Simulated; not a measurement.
# Zero-point energy, heat capacity and entropy of hexagonal WC at 450 K from a 2×2×2 phonon mesh

## Problem

Tungsten carbide, the hard phase of cemented-carbide tools, has a hexagonal cell with one tungsten and one carbon atom. Its vibrational free energy enters any calculation of its stability against other carbides. A cheap phonon calculation that goes beyond the zone centre along all three axes uses a supercell of eight cells, and it is useful to know which thermal quantities such a small cell can already deliver.

| quantity | symbol | value | unit | origin |
| --- | --- | --- | --- | --- |
| temperature | $T$ | 450 | K | chosen condition |
| atoms in the cell | $n$ | 2 | – | from the cell |

Constants: 0.12398 meV per cm⁻¹; $R$ = 8.3145 J/(mol K).

The frequencies below are computed. WC is a metal, so its electrons screen the macroscopic field that would otherwise accompany the polar optical modes at q = 0.

Computed frequencies (cm⁻¹) at the irreducible points of the 2×2×2 mesh; q in units of the reciprocal lattice vectors; no macroscopic field at q = 0, where the three acoustic modes are set to zero (computed: unnamed code, DFT PBE, scalar-relativistic, plane waves, PAW; PAW set soft_1):

| q | points in the star | mode 1 | mode 2 | mode 3 | mode 4 | mode 5 | mode 6 |
| --- | --- | --- | --- | --- | --- | --- | --- |
| (0, 0, 0) | 1 | 0 | 0 | 0 | 567.9 | 606.6 | 606.6 |
| (0, 0, 0.5) | 1 | 174.3 | 174.3 | 283.4 | 524.7 | 524.7 | 739.3 |
| (0, 0.5, 0) | 3 | 166.8 | 184.9 | 262.4 | 593.6 | 625.7 | 688.8 |
| (0, 0.5, 0.5) | 3 | 206.5 | 228.3 | 243.3 | 620.7 | 656.7 | 679.6 |

The settings of the calculation were these:

The runs behind the computed values (settings):

| task | program | k mesh | q mesh or supercell | cutoff | occupations | volume an atom (Å³) | gap on the mesh (eV) |
| --- | --- | --- | --- | --- | --- | --- | --- |
| phonons by linear response | unnamed code | 12×12×12 | 6×6×4 | 420 eV | methfessel-paxton 0.2 eV | 10.528 | none |

(a) Express the thermal functions of the harmonic crystal as a weighted sum over the four points.

(b) Find the zero-point energy per atom.

(c) Find the heat capacity at 450 K, first without and then with the three modes of zero frequency.

(d) Find the entropy at 450 K, and say in which direction the treatment of those three modes must push it.

(e) Compare the results with a sum over a dense mesh and explain the differences.

## From one oscillator to the crystal

In the harmonic approximation the crystal is a set of independent oscillators. With $x=\hbar\omega/k_BT$, the partition function of one of them is a geometric series:

$$z=\sum_{m=0}^{\infty}e^{-x(m+1/2)}=\frac{e^{-x/2}}{1-e^{-x}}$$

Its free energy is therefore

$$F=-k_BT\ln z=\frac{\hbar\omega}{2}+k_BT\ln\left(1-e^{-x}\right)$$

The first term is the zero-point energy. Since $dx/dT=-x/T$, the entropy $-\partial F/\partial T$ and the heat capacity $T\,\partial S/\partial T$ at fixed volume are

$$\frac{S}{k_B}=\frac{x}{e^x-1}-\ln\left(1-e^{-x}\right),\qquad \frac{C}{k_B}=\frac{x^2e^x}{(e^x-1)^2}$$

For small $x$ they become

$$\frac{C}{k_B}\approx1-\frac{x^2}{12},\qquad \frac{S}{k_B}\approx1-\ln x$$

The crystal value per atom is the average of such a function $f$ over the Brillouin zone, summed over the $3n$ branches and divided by $n$. The second approximation replaces this average by a sum over the mesh:

$$\frac1n\sum_{j=1}^{3n}\int\frac{d^3q}{V_{BZ}}\,f(\omega_{j}(\mathbf q))\;\approx\;\frac{1}{8n}\sum_i w_i\sum_{j=1}^{3n} f(\omega_{ij})$$

The waves that repeat after two cells along each axis have components 0 or ½, which makes eight points. These are exactly the waves that fit into the eight-cell supercell. The threefold axis joins the points into stars of 1, 1, 3 and 3, the weights $w_i$. The supercell has 16 atoms and 48 modes, of which three are uniform translations with $\omega=0$.

The error of the mesh follows from writing the branch sum as a Fourier series, $\sum_{\mathbf R}f_{\mathbf R}e^{i\mathbf q\cdot\mathbf R}$. The exact average is $f_0$. The mesh also keeps every $f_{\mathbf R}$ whose $\mathbf R$ is a translation of the supercell. These terms are small for a smooth function and larger for one that varies sharply near q = 0, as the entropy does.

For each non-zero frequency, $x=1.4388\,\tilde\nu/T$, with $\tilde\nu$ in cm⁻¹ and $T$ in K. Inserting $x$ in the formulas and adding the modes at each point gives the following sums, in the order of the points above.

Sums over the modes of non-zero frequency at each point, with x = 1.4388 ν̃/T (arithmetic):

| points in the star | Σ ν̃ (cm⁻¹) | Σ C/k_B | Σ S/k_B |
| --- | --- | --- | --- |
| 1 | 1781 | 2.241 | 1.492 |
| 1 | 2421 | 5.114 | 5.856 |
| 3 | 2522 | 5.040 | 5.731 |
| 3 | 2635 | 4.986 | 5.334 |

## Zero-point energy

With $\hbar\omega=hc\,\tilde\nu$,

$$Z=\frac{0.12398}{2}\times\frac{1781+2421+3\times2522+3\times2635}{8\times2}=76.22\ \text{meV per atom}$$

## Heat capacity and the three translations

Without the modes of zero frequency,

$$C'=8.3145\times\frac{2.241+5.114+3\times5.040+3\times4.986}{8\times2}=19.45\ \text{J/(mol K)}$$

per mole of atoms. The three translations, however, stand for all acoustic waves in the eighth of the zone that surrounds q = 0. Their limit for $x\to0$ is $k_B$ each, so that

$$C_V=19.45+\frac{3\times8.3145}{8\times2}=21.01\ \text{J/(mol K)}$$

If all 48 modes were classical, the same sum would give $3R$, the law of Dulong and Petit. The result lies below this because the carbon-dominated optical modes, with $x$ of about 1.7 to 2.4, are only partly excited.

## Entropy and the logarithm at long waves

At $\omega=0$ the term $-\ln x$ diverges, so the three translations cannot be entered as they stand. The divergence belongs to the single point and not to the crystal. In a sphere round q = 0 where $\omega$ is proportional to $q$ and reaches $x_m$ at the surface, the average is finite:

$$\left\langle1-\ln x\right\rangle=1-\ln x_m-3\int_0^1u^2\ln u\,du=\frac43-\ln x_m$$

The simple remedy is to leave the three modes out and scale the remaining 45 up to 48:

$$S=8.3145\times\frac{1.492+5.856+3\times5.731+3\times5.334}{8\times2}\times\frac{48}{45}=22.47\ \text{J/(mol K)}$$

This gives the missing modes the mean entropy of the others. Long acoustic waves have the lowest frequencies and hence more entropy than the mean, so this treatment pushes the result down.

## What the long waves account for

| quantity | estimate | reference | unit | estimate less reference |
| --- | --- | --- | --- | --- |
| zero-point energy, against the sum over a dense mesh interpolated from the 6×6×4 mesh | 76.22 | 77.27 (a) | meV | −1.0 (−1.4 %) |
| heat capacity without the zero-frequency modes, against the sum over a dense mesh interpolated from the 6×6×4 mesh | 19.45 | 21.02 (a) | J/(mol K) | −1.6 (−7.5 %) |
| heat capacity with them, against the sum over a dense mesh interpolated from the 6×6×4 mesh | 21.01 | 21.02 (a) | J/(mol K) | −0.010 (−0.0 %) |
| entropy, against the sum over a dense mesh interpolated from the 6×6×4 mesh | 22.47 | 24.24 (a) | J/(mol K) | −1.8 (−7.3 %) |

(a) Full calculation: unnamed code, DFT PBE, scalar-relativistic, plane waves, PAW; PAW set soft_1.

The reference is a harmonic sum from the same phonon calculation, interpolated from its 6×6×4 mesh. The comparison therefore tests the sampling of the zone, and not how closely the computed frequencies match those of real WC.

The heat capacity with the translations counted as classical agrees with the reference. Without them it is 1.6 J/(mol K) too low, which is the $3R/16$ that was left out.

The entropy is 1.8 J/(mol K), or 7.3 %, too low, in the expected direction. The size can be checked roughly. One additional $k_B$ in each of the three missing modes raises $S$ by $3R/16$, about 1.6 J/(mol K), so the deficit calls for about 1.1 $k_B$ more per mode. The scaling had given each about 0.9 $k_B$. A total of 2 $k_B$ means $1-\ln x\approx2$, or $x\approx0.37$, a typical frequency of roughly 120 cm⁻¹. This is about half the acoustic frequencies at the zone boundary, a reasonable value for waves in a region that extends halfway to it.

The same omission lowers the zero-point energy, which is 1.0 meV, or 1.4 %, too low. The three translations contribute nothing to it, while three modes of roughly 120 cm⁻¹ would add about 1.4 meV. This is more than the gap, so the coarse sampling of the other 45 modes must err the other way and make their share too high, by a few tenths of a meV. The missing long waves cost the zero-point energy little because it weights each mode by its frequency, and the stiff optical modes dominate the sum.

For WC at 450 K the small mesh is thus good enough for the heat capacity and nearly so for the zero-point energy, but the entropy needs a finer sampling of the long waves. The success of the heat capacity does not extend to low temperatures. Once $k_BT$ falls to the energy of the waves near 100 cm⁻¹, at roughly 150 K, they begin to fall below the classical value. On further cooling the mesh value tends to $3R/16$, whereas the lattice heat capacity of the crystal goes to zero.

Measured cost of this study's runs, whether or not they are used above (PBE, WC, 2 atoms, cutoff 420 eV), all on 1 × NVIDIA GB200 (shared by up to 2 runs) with 16 threads of Arm Neoverse V2, shared host:

| run | k-mesh | q-mesh | dense mesh | runs | wall time |
| --- | --- | --- | --- | --- | --- |
| cell relaxation | 12×12×10 | – | – | 2 | 2.4 to 2.9 s each |
| DFPT phonons and electron-phonon coupling | 12×12×12 | 6×6×4 | 24×24×20 | 1 | 58 s |

[Starting structures of one or more of these runs were taken from the Crystallography Open Database.]
